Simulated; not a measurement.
# Bands by layer and vacuum level of the (111) face of rock-salt YN (slab Y5N6), part 3 of 3

How far below the vacuum do the levels of the (111) face of rock-salt YN (slab Y5N6) lie, and where along the normal do they sit?

DFT, PBE, plane-wave PAW, default files, scalar-relativistic.

So far, gap on the k-mesh (eV): step 2 (the crystal that the slab is cut from) 0.179.

### 4. Bands by layer (continued)

The planar mean, electrostatic potential oscillates, so the rows of the table below give means over windows of 1 Å about each position, cut where the curve ends. Its maxima inside the range that stand out by 2 % of the span (Å: eV): 8.9: -1.59, 9.7: -4.36, 11.7: -3.54, 12.6: -3.59, 14.5: -3.59, 15.4: -3.54, 17.3: -4.36, 18.2: -1.59. Its minima: 7.8: -12.8, 9.4: -4.93, 10.7: -13.0, 12.1: -5.14, 13.5: -13.2, 14.9: -5.14, 16.4: -13.0, 17.6: -4.93, 19.3: -12.8.

From the Fermi level. Table of planar mean, electrostatic potential by z; means over each step:

| z (Å) | planar mean, electrostatic potential (eV) |
| --- | --- |
| 0 | 6.38 |
| 1 | 6.38 |
| 2 | 6.38 |
| 3 | 6.38 |
| 4 | 6.37 |
| 5 | 6.29 |
| 6 | 4.17 |
| 7 | -7.57 |
| 8 | -10.6 |
| 9 | -3.22 |
| 10 | -6.71 |
| 11 | -10.2 |
| 12 | -4.38 |
| 13 | -7.97 |
| 14 | -8.69 |
| 15 | -4.34 |
| 16 | -9.55 |
| 17 | -7.27 |
| 18 | -3.27 |
| 19 | -10.0 |
| 20 | -8.36 |
| 21 | 3.54 |
| 22 | 6.27 |
| 23 | 6.37 |
| 24 | 6.38 |
| 25 | 6.38 |
| 26 | 6.38 |

The intensity has structure finer than the step of the table below, so its rows give means over 2 eV, whole bins alone (the curve runs from -23.3 to 1.43 eV). Peaks (eV: height): N K -1.5: 99.9; N K, E along x -1.5: 102; N K, E along y -1.5: 102; N K, E along z -1.6: 95.4; Y L-beta2 -11.8: 21.2, -1.7: 100.0.

Shapes are the site's partial DOS without matrix elements, which overweights lines from ligand s bands. Table of intensity by emission energy less the core level's binding energy, zero at the Fermi level; means over each step; values in % of the unpolarised maximum:

| emission energy less the core level's binding energy (eV) | N K | N K, E along x | N K, E along y | N K, E along z | Y L-beta2 |
| --- | --- | --- | --- | --- | --- |
| -22 | 0.702 | 0.711 | 0.711 | 0.684 | 2.91 |
| -20 | 1.24 | 1.36 | 1.36 | 1.01 | 3.67 |
| -18 | 0.283 | 0.313 | 0.313 | 0.222 | 2.31 |
| -16 | 0.120 | 0.127 | 0.127 | 0.105 | 2.85 |
| -14 | 0.103 | 0.105 | 0.105 | 0.0984 | 7.32 |
| -12 | 0.151 | 0.148 | 0.148 | 0.157 | 18.8 |
| -10 | 0.169 | 0.165 | 0.165 | 0.176 | 10.9 |
| -8 | 0.261 | 0.260 | 0.260 | 0.260 | 5.47 |
| -6 | 0.631 | 0.626 | 0.626 | 0.638 | 8.00 |
| -4 | 8.60 | 8.26 | 8.26 | 9.29 | 30.7 |
| -2 | 71.7 | 72.6 | 72.6 | 69.9 | 87.0 |
| 0 | 28.6 | 29.9 | 29.9 | 23.8 | 40.7 |

Sums over each group's atoms; left-over states aren't shared out by site. Site centres, by row:

| group | element | shell | occupied states | centre of occupied part (eV) | centre up to the window's top (eV) |
| --- | --- | --- | --- | --- | --- |
| layer 1 | N | 2s | 1.612 | -11.86 | -11.75 |
| layer 1 | N | 2p | 3.796 | -1.975 | -1.341 |
| layer 2 | Y | 5s | 0.3835 | -8.554 | -7.705 |
| layer 2 | Y | 4p | 5.637 | -20.33 | -20.33 |
| layer 2 | Y | 4d | 1.907 | -4.323 | -1.633 |
| layer 3 | N | 2s | 1.547 | -11.8 | -11.54 |
| layer 3 | N | 2p | 4.131 | -2.021 | -1.596 |
| middle | Y | 5s | 0.3922 | -8.363 | -7.325 |
| middle | Y | 4p | 5.73 | -20.76 | -20.76 |
| middle | Y | 4d | 1.866 | -4.329 | -0.4628 |
| other layers | Y | 5s | 1.169 | -8.495 | -7.529 |
| other layers | Y | 4p | 17.06 | -20.52 | -20.52 |
| other layers | Y | 4d | 5.67 | -4.345 | -0.9028 |
| other layers | N | 2s | 6.207 | -11.86 | -11.67 |
| other layers | N | 2p | 16.3 | -2.073 | -1.569 |

Recipe: projected DOS times atomic cross section and asymmetry factor (linear light, 30° from the polarisation), occupied states only, Fermi edge at 300 K, a Lorentzian width of 0.05 eV growing by 0.08 eV per eV of binding energy, and a resolution of 0.35 eV. Each atom is damped by exp[−depth/(λ cos θ)], θ = 45° from the normal, λ from the universal curve. Curves are cut 10 eV under the photon energy, above any shell that the free atom's threshold puts out of reach, or at the lower edge of the window: 10.4 eV at 21.2 eV, 23.3 eV at 100 eV, 23.3 eV at 1486.7 eV, 23.3 eV at 2150 eV and 23.3 eV at 5950 eV. A star in tables and legends marks shells that hold the states left over by the projection (0.3 % of the filled ones), a stand-in for orbitals that the files don't project on. Matrix elements of the solid and inelastic losses aren't modelled, nor non-dipole terms, which matter above 3 keV.

How the area divides among the shells (%):

| shell | 21.2 eV | 100 eV | 1486.7 eV | 2150 eV | 5950 eV |
| --- | --- | --- | --- | --- | --- |
| N 2s | 0.0 | 34.2 | 8.9 | 7.6 | 5.8 |
| N 2p | 74.6 | 54.1 | 0.6 | 0.3 | 0.1 |
| Y 4p | 0.0 | 10.0 | 84.8 | 87.8 | 91.3 |
| Y 4d | 25.3 | 1.3 | 4.8 | 3.4 | 1.2 |

Regions along c: top from 18.5 to 24.2 Å, middle from 11.8 to 15.3 Å.

States with weight above 0.08 nearest the zero at K of the zone, within the window kept, -3.9 to 3.6 eV (levels that the program groups as degenerate share a row):

| E (eV) | weight, total | weight, top | weight, middle | spin |
| --- | --- | --- | --- | --- |
| -1.54 | 2.00 | 0.01 | 1.15 | down |
| -1.44 | 1.00 | 0.19 | 0.01 | down |
| -1.43 | 1.00 | 0.17 | 0.09 | down |
| -1.42 | 2.00 | 0.15 | 0.70 | down |
| -1.14 | 2.00 | 0.48 | 0.22 | up |
| -1.00 | 1.00 | 0.41 | 0.00 | down |
| -1.00 | 1.00 | 0.41 | 0.00 | down |
| -0.99 | 2.00 | 0.85 | 0.00 | up |
| 0.00 | 2.00 | 0.93 | 0.00 | down |
| 0.36 | 2.00 | 0.87 | 0.01 | down |

States with weight above 0.08 nearest the zero at Γ of the zone, within the window kept, -3.9 to 3.6 eV (levels that the program groups as degenerate share a row):

| E (eV) | weight, total | weight, top | weight, middle | spin |
| --- | --- | --- | --- | --- |
| -1.10 | 1.00 | 0.16 | 0.13 | up |
| -1.05 | 1.00 | 0.29 | 0.21 | down |
| -0.82 | 2.00 | 0.45 | 0.70 | down |
| -0.50 | 2.00 | 0.20 | 0.32 | up |
| -0.25 | 1.00 | 0.07 | 0.34 | up |
| -0.22 | 1.00 | 0.29 | 0.06 | down |
| 0.00 | 2.00 | 0.09 | 0.86 | up |
| 0.00 | 2.00 | 0.37 | 0.19 | down |
| 0.23 | 1.00 | 0.16 | 0.22 | down |
| 0.34 | 2.00 | 0.21 | 0.60 | down |

The largest force component on a free atom is 0.002 eV/Å, so the atoms are at rest for these settings too. At the Fermi level the DOS is 7.70 states/eV a cell, and on the broadened curves N 2p holds 85 % of the total there.

### 5. Another try

In this try the input is made faulty on purpose, to show what that does.

This step: DFT, PBE, plane-wave PAW, default files, scalar-relativistic; changed: hamiltonian.hubbard = {"sites": [{"species": "Y", "l": "d", "u_eff": -5.0}]}, scf.max_iter = 60.

Input file input.yaml:

```yaml
crystal:
  lattice:
    - [3.4485597718, 0.0, 0.0]
    - [1.7242798859, 2.9865403689, 0.0]
    - [0.0, 0.0, 27.0786863142]
  atoms:
    - { symbol: "N", position: [0.6666666667, 0.6666666667, 0.7465683137], spin: 0.3 }
    - { symbol: "Y", position: [0.3333333333, 0.3333333333, 0.7111917734] }
    - { symbol: "N", position: [0.0, 0.0, 0.6531067027], spin: 0.3 }
    - { symbol: "Y", position: [0.6666666667, 0.6666666667, 0.603983525] }
    - { symbol: "N", position: [0.3333333333, 0.3333333333, 0.551991763], spin: 0.3 }
    - { symbol: "Y", position: [0.0, 1.0, 0.5] }
    - { symbol: "N", position: [0.6666666667, 0.6666666667, 0.448008237], spin: 0.3 }
    - { symbol: "Y", position: [0.3333333333, 0.3333333333, 0.396016475] }
    - { symbol: "N", position: [0.0, 0.0, 0.3468932973], spin: 0.3 }
    - { symbol: "Y", position: [0.6666666667, 0.6666666667, 0.2888082266] }
    - { symbol: "N", position: [0.3333333333, 0.3333333333, 0.2534316863], spin: 0.3 }
magnetization:
  spin_polarized: true
kpoints:
  mp_grid: { grid: [12, 12, 1] }
scf:
  occupations: { method: fermi_dirac, width: 0.05 }
  n_extra_bands: 11
  max_iter: 60
hamiltonian:
  xc: pbe
  pseudopotentials: { kind: paw }
  hubbard: { sites: [{ species: "Y", l: d, u_eff: -5.0 }] }
output:
  forces: true
  write_potential: true
  volumetric_format: []
  dos:
    projected: true
    de: 0.05
    e_range: [-30, 12]
    method: { smearing: { sigma: 0.15, scheme: gaussian } }
```

Command:

```console
$ dft run input.yaml --threads 4 --pin off --max-ram 14336MiB --backend cpu --events-out ev --progress --plain --runs-dir out
```

Numbers of over 12 decimals in the logs are rounded to 6 here.

Log:

```text
[...]
N: projections on atomic orbitals take those of the free atom [He] 2s2 2p3, of charge +0.00 (hamiltonian.pseudopotentials.projection_atoms); the dataset's partial waves leave at most 9.3e-9 of an orbital's norm unspanned inside its sphere
Y: projections on atomic orbitals take those of the free atom [Ar 3d10] 4s2 4p6 4d1 5s2, of charge +0.00 (hamiltonian.pseudopotentials.projection_atoms); the dataset's partial waves leave at most 3.7e-6 of an orbital's norm unspanned inside its sphere
[...]
Crystal: 11 atoms, lattice volume = 278.891 Å³
Basis set: ecut = 420 eV, 5431 PW (Γ), exchange–correlation on 48×48×384 points (8 copies of the dense FFT grid, shifted against one another)
Bands: 54, of which v1, the nominal top of the filled ones, is band 43 counted from 1 (42 counted from 0)
Symmetry: 12 space group operations
[...]
k-points: 19 of 144
[...]
Starting moments: Σ|m| = 1.8 μB on 6 of 11 sites
[...]
SCF iter   1: F=—  HF=-21584.803657 eV  |F-HF|=—  |Δ(HF+E_count)|=         —  Δρ=4.21e-2 (↑3.89e-2 ↓4.21e-2)  dr2=2.64e1  dr2_m=5.49e-1  M=2.254 μB ∫|m|=2.491 μB  β_m=0.30  ethr=3.10e-3  ⟨swp⟩=7.1  Hψ=8911  notcnv=0  defer=30
[...]
SCF iter  11: F=—  HF=-21578.312002 eV  |F-HF|=—  |Δ(HF+E_count)|=   3.31e-5  Δρ=1.10e-3 (↑1.10e-3 ↓9.58e-4)  dr2=1.66e-3  dr2_m=2.62e-3  M=2.942 μB ∫|m|=3.138 μB  β_m=0.30  ethr=1.04e-5  ⟨swp⟩=2.0  Hψ=2570  notcnv=0  defer=143
[...]
spin-set hold released at iteration 11 (site moments contracting): the magnetisation degrees of freedom join the quasi-Newton model from the next iteration; the mixer history was flushed
SCF iter  12: F=—  HF=-21578.316200 eV  |F-HF|=—  |Δ(HF+E_count)|=   4.20e-3  Δρ=2.43e-3 (↑7.83e-4 ↓2.43e-3)  dr2=1.17e-1  dr2_m=5.70e-3  M=2.974 μB ∫|m|=3.176 μB  β_m=0.13  ethr=1.95e-6  ⟨swp⟩=2.4  Hψ=3069  notcnv=0  defer=143  recentre
[...]
SCF iter  23: F=-21578.313720 eV  HF=-21578.313720 eV  |F-HF|=1.35e-8  |Δ(HF+E_count)|=   4.40e-9  Δρ=1.84e-6 (↑1.50e-6 ↓1.84e-6)  dr2=2.22e-8  dr2_m=4.20e-9  M=2.954 μB ∫|m|=3.168 μB  ethr=1.18e-10  ⟨swp⟩=22.3  Hψ=17207  notcnv=0
SCF 1 converged in 23 iterations: F = -21578.313720 eV  dr2 = 2.22e-8
[...]
SCF converged after 23 iterations
Magnetization: 2.9538 μB (43.9769 up, 41.0231 down)
Absolute magnetization: 3.1667 μB (∫|ρ↑−ρ↓|, with the PAW one-centre terms)
[...]
Per-site moments (μB) at R_I (Å): [(0.892252, 0.911416), (0.018591, 0.911416), (0.293448, 0.987728), (-0.000220968, 0.987728), (0.087882, 1.005881), (-0.000156862, 1.005881), (0.087882, 1.005881), (-0.000220968, 0.987728), (0.293448, 0.987728), (0.018591, 0.911416), (0.892252, 0.911416)]
Free energy (F): -21578.313720 eV
[...]
Internal energy: -21578.246932 eV  (E = F + TS)
E sigma→0 (E₀):  -21578.280326 eV
Entropy (-TS):   -0.066788 eV (-6.072 meV/atom)
Fermi energy:    2.876519 eV
[...]
--- Forces (eV/Å), atoms counted from 1 ---
  atom   1  N      0.00000000    -0.00000000    -0.30839602
  atom   2  Y     -0.00000000     0.00000000     0.01936924
  atom   3  N      0.00000000    -0.00000000    -0.19743860
  atom   4  Y      0.00000000     0.00000000     0.49958208
  atom   5  N      0.00000000    -0.00000000    -0.28991754
  atom   6  Y      0.00000000     0.00000000     0.00000000
  atom   7  N      0.00000000     0.00000000     0.28991754
  atom   8  Y      0.00000000    -0.00000000    -0.49958208
  atom   9  N     -0.00000000     0.00000000     0.19743860
  atom  10  Y     -0.00000000    -0.00000000    -0.01936924
  atom  11  N      0.00000000     0.00000000     0.30839602
  max |Σ_I F_I| component: 1.11e-16 eV/Å
--- Band table (eV; the first three rows and the last of 38) ---
  k-point 0 ↑: bands = [... 39 lower, 2.3179, 2.3179, 2.7068, 2.9157, 2.9157, 5.8032, 5.8169, 5.8169, ... 7 higher]
  k-point 1 ↑: bands = [... 39 lower, 2.1115, 2.2617, 2.5259, 2.7688, 2.8039, 5.4759, 5.9257, 5.9908, ... 7 higher]
  k-point 2 ↑: bands = [... 39 lower, 1.7391, 2.1288, 2.2870, 2.5013, 2.5683, 4.8381, 5.8337, 6.2250, ... 7 higher]
  k-point 18 ↓: bands = [... 39 lower, 1.8125, 3.0248, 3.0248, 3.1263, 3.1263, 6.4893, 6.4893, 6.5203, ... 7 higher]
Occupation matrices written to <dir>
```

Elapsed: 23 s, on 4 threads of Arm Neoverse V1, shared host; peak memory 1.1 GiB; 92 s of CPU time.

Residual by cycle:

cycle, log10 residual and a bar from the least value:
```
        1        1.4 ##############################
        3        0.6 ###########################
        5        0.8 ############################
        7       -0.4 ########################
        9       -1.3 #####################
       11       -2.8 ################
       13       -1.9 ###################
       15       -3.5 ##############
       17       -3.7 #############
       19       -5.7 ######
       21       -5.2 ########
       23       -7.7
```

The run finished. A setting was moved off its sound value on purpose, so it serves as a test and not as the result.

The fault put into the input: an enormous or negative U (hamiltonian.hubbard).

The two runs compared:

| quantity | this run | sound run | difference |
| --- | --- | --- | --- |
| smearing term TS (eV) | 0.066788 | 0.067500 | -7.1e-4 |
| Fermi energy (eV) | 2.8765 | 3.4298 | -0.553 |
| gap by band count (eV) | -0.26451 | -0.13287 | -0.132 |
| magnetization (μB) | 2.9538 | 2.9675 | -0.0137 |
| absolute magnetization (μB) | 3.1667 | 3.1283 | 0.0385 |
| share of occupied states in no projected shell (of the occupied states in the window) | 0.0023 | 0.0032 | -9.0e-4 |
| DOS at the Fermi level (states/eV/cell) | 8.0908 | 7.6957 | 0.395 |
| work function, upper face (eV) | 6.8113 | 6.3788 | 0.433 |
| work function, lower face (eV) | 6.8113 | 6.3788 | 0.433 |

One result that differs is the gap by band count, -0.265 eV against -0.133 eV.

### 6. Summary of results

```json
{
 "work function": "6.38 eV",
 "Y 4d centre of the filled part above −10 eV, from the plotted curve, middle": "-1.90 eV"
}
```

What this shows: The Fermi level of the (111) face of rock-salt YN (slab Y5N6) lies 6.38 eV below the vacuum. Only the strongest levels a point were stored, too few to count surface states. At 21.2 eV the valence spectrum has its highest listed peak within 9.95 eV at 1.5 eV (N 2p). At 1486.7 eV the valence spectrum has its highest listed peaks within 13 eV at 1.6 eV (Y 4d) and 11.8 eV (N 2s), and the deeper Y 4p line at 20.5 eV is higher still (without the spin–orbit splitting that a measurement shows). The shell named is the one with most of the intensity, cross sections included, not always the one with most states there. The state is magnetic, reached from one typed start; no other magnetic start was tried. Small or evenly spaced maxima in the DOS and spectra can be ripples of the k-mesh or the slab's few quantum-well levels. The slab's own atoms span 13.4 Å, so bulk bands appear as a few quantum-well levels, and states of the two faces can mix.

[Logs are printed without paths, hosts, clocks, repeated set-up lines and the standing remarks that a program may print on its own settings, such as how far it seeks lower states.]

[Hosts, paths, dates, database ids (printed as entryN), source tags and the programs' standing remarks are cut or masked in the printed files.]

[Maps of the electrostatic potential energy from the program leave out the sawtooth potential of an applied field or a dipole correction, so their vacuum need not be flat; work functions include it.]
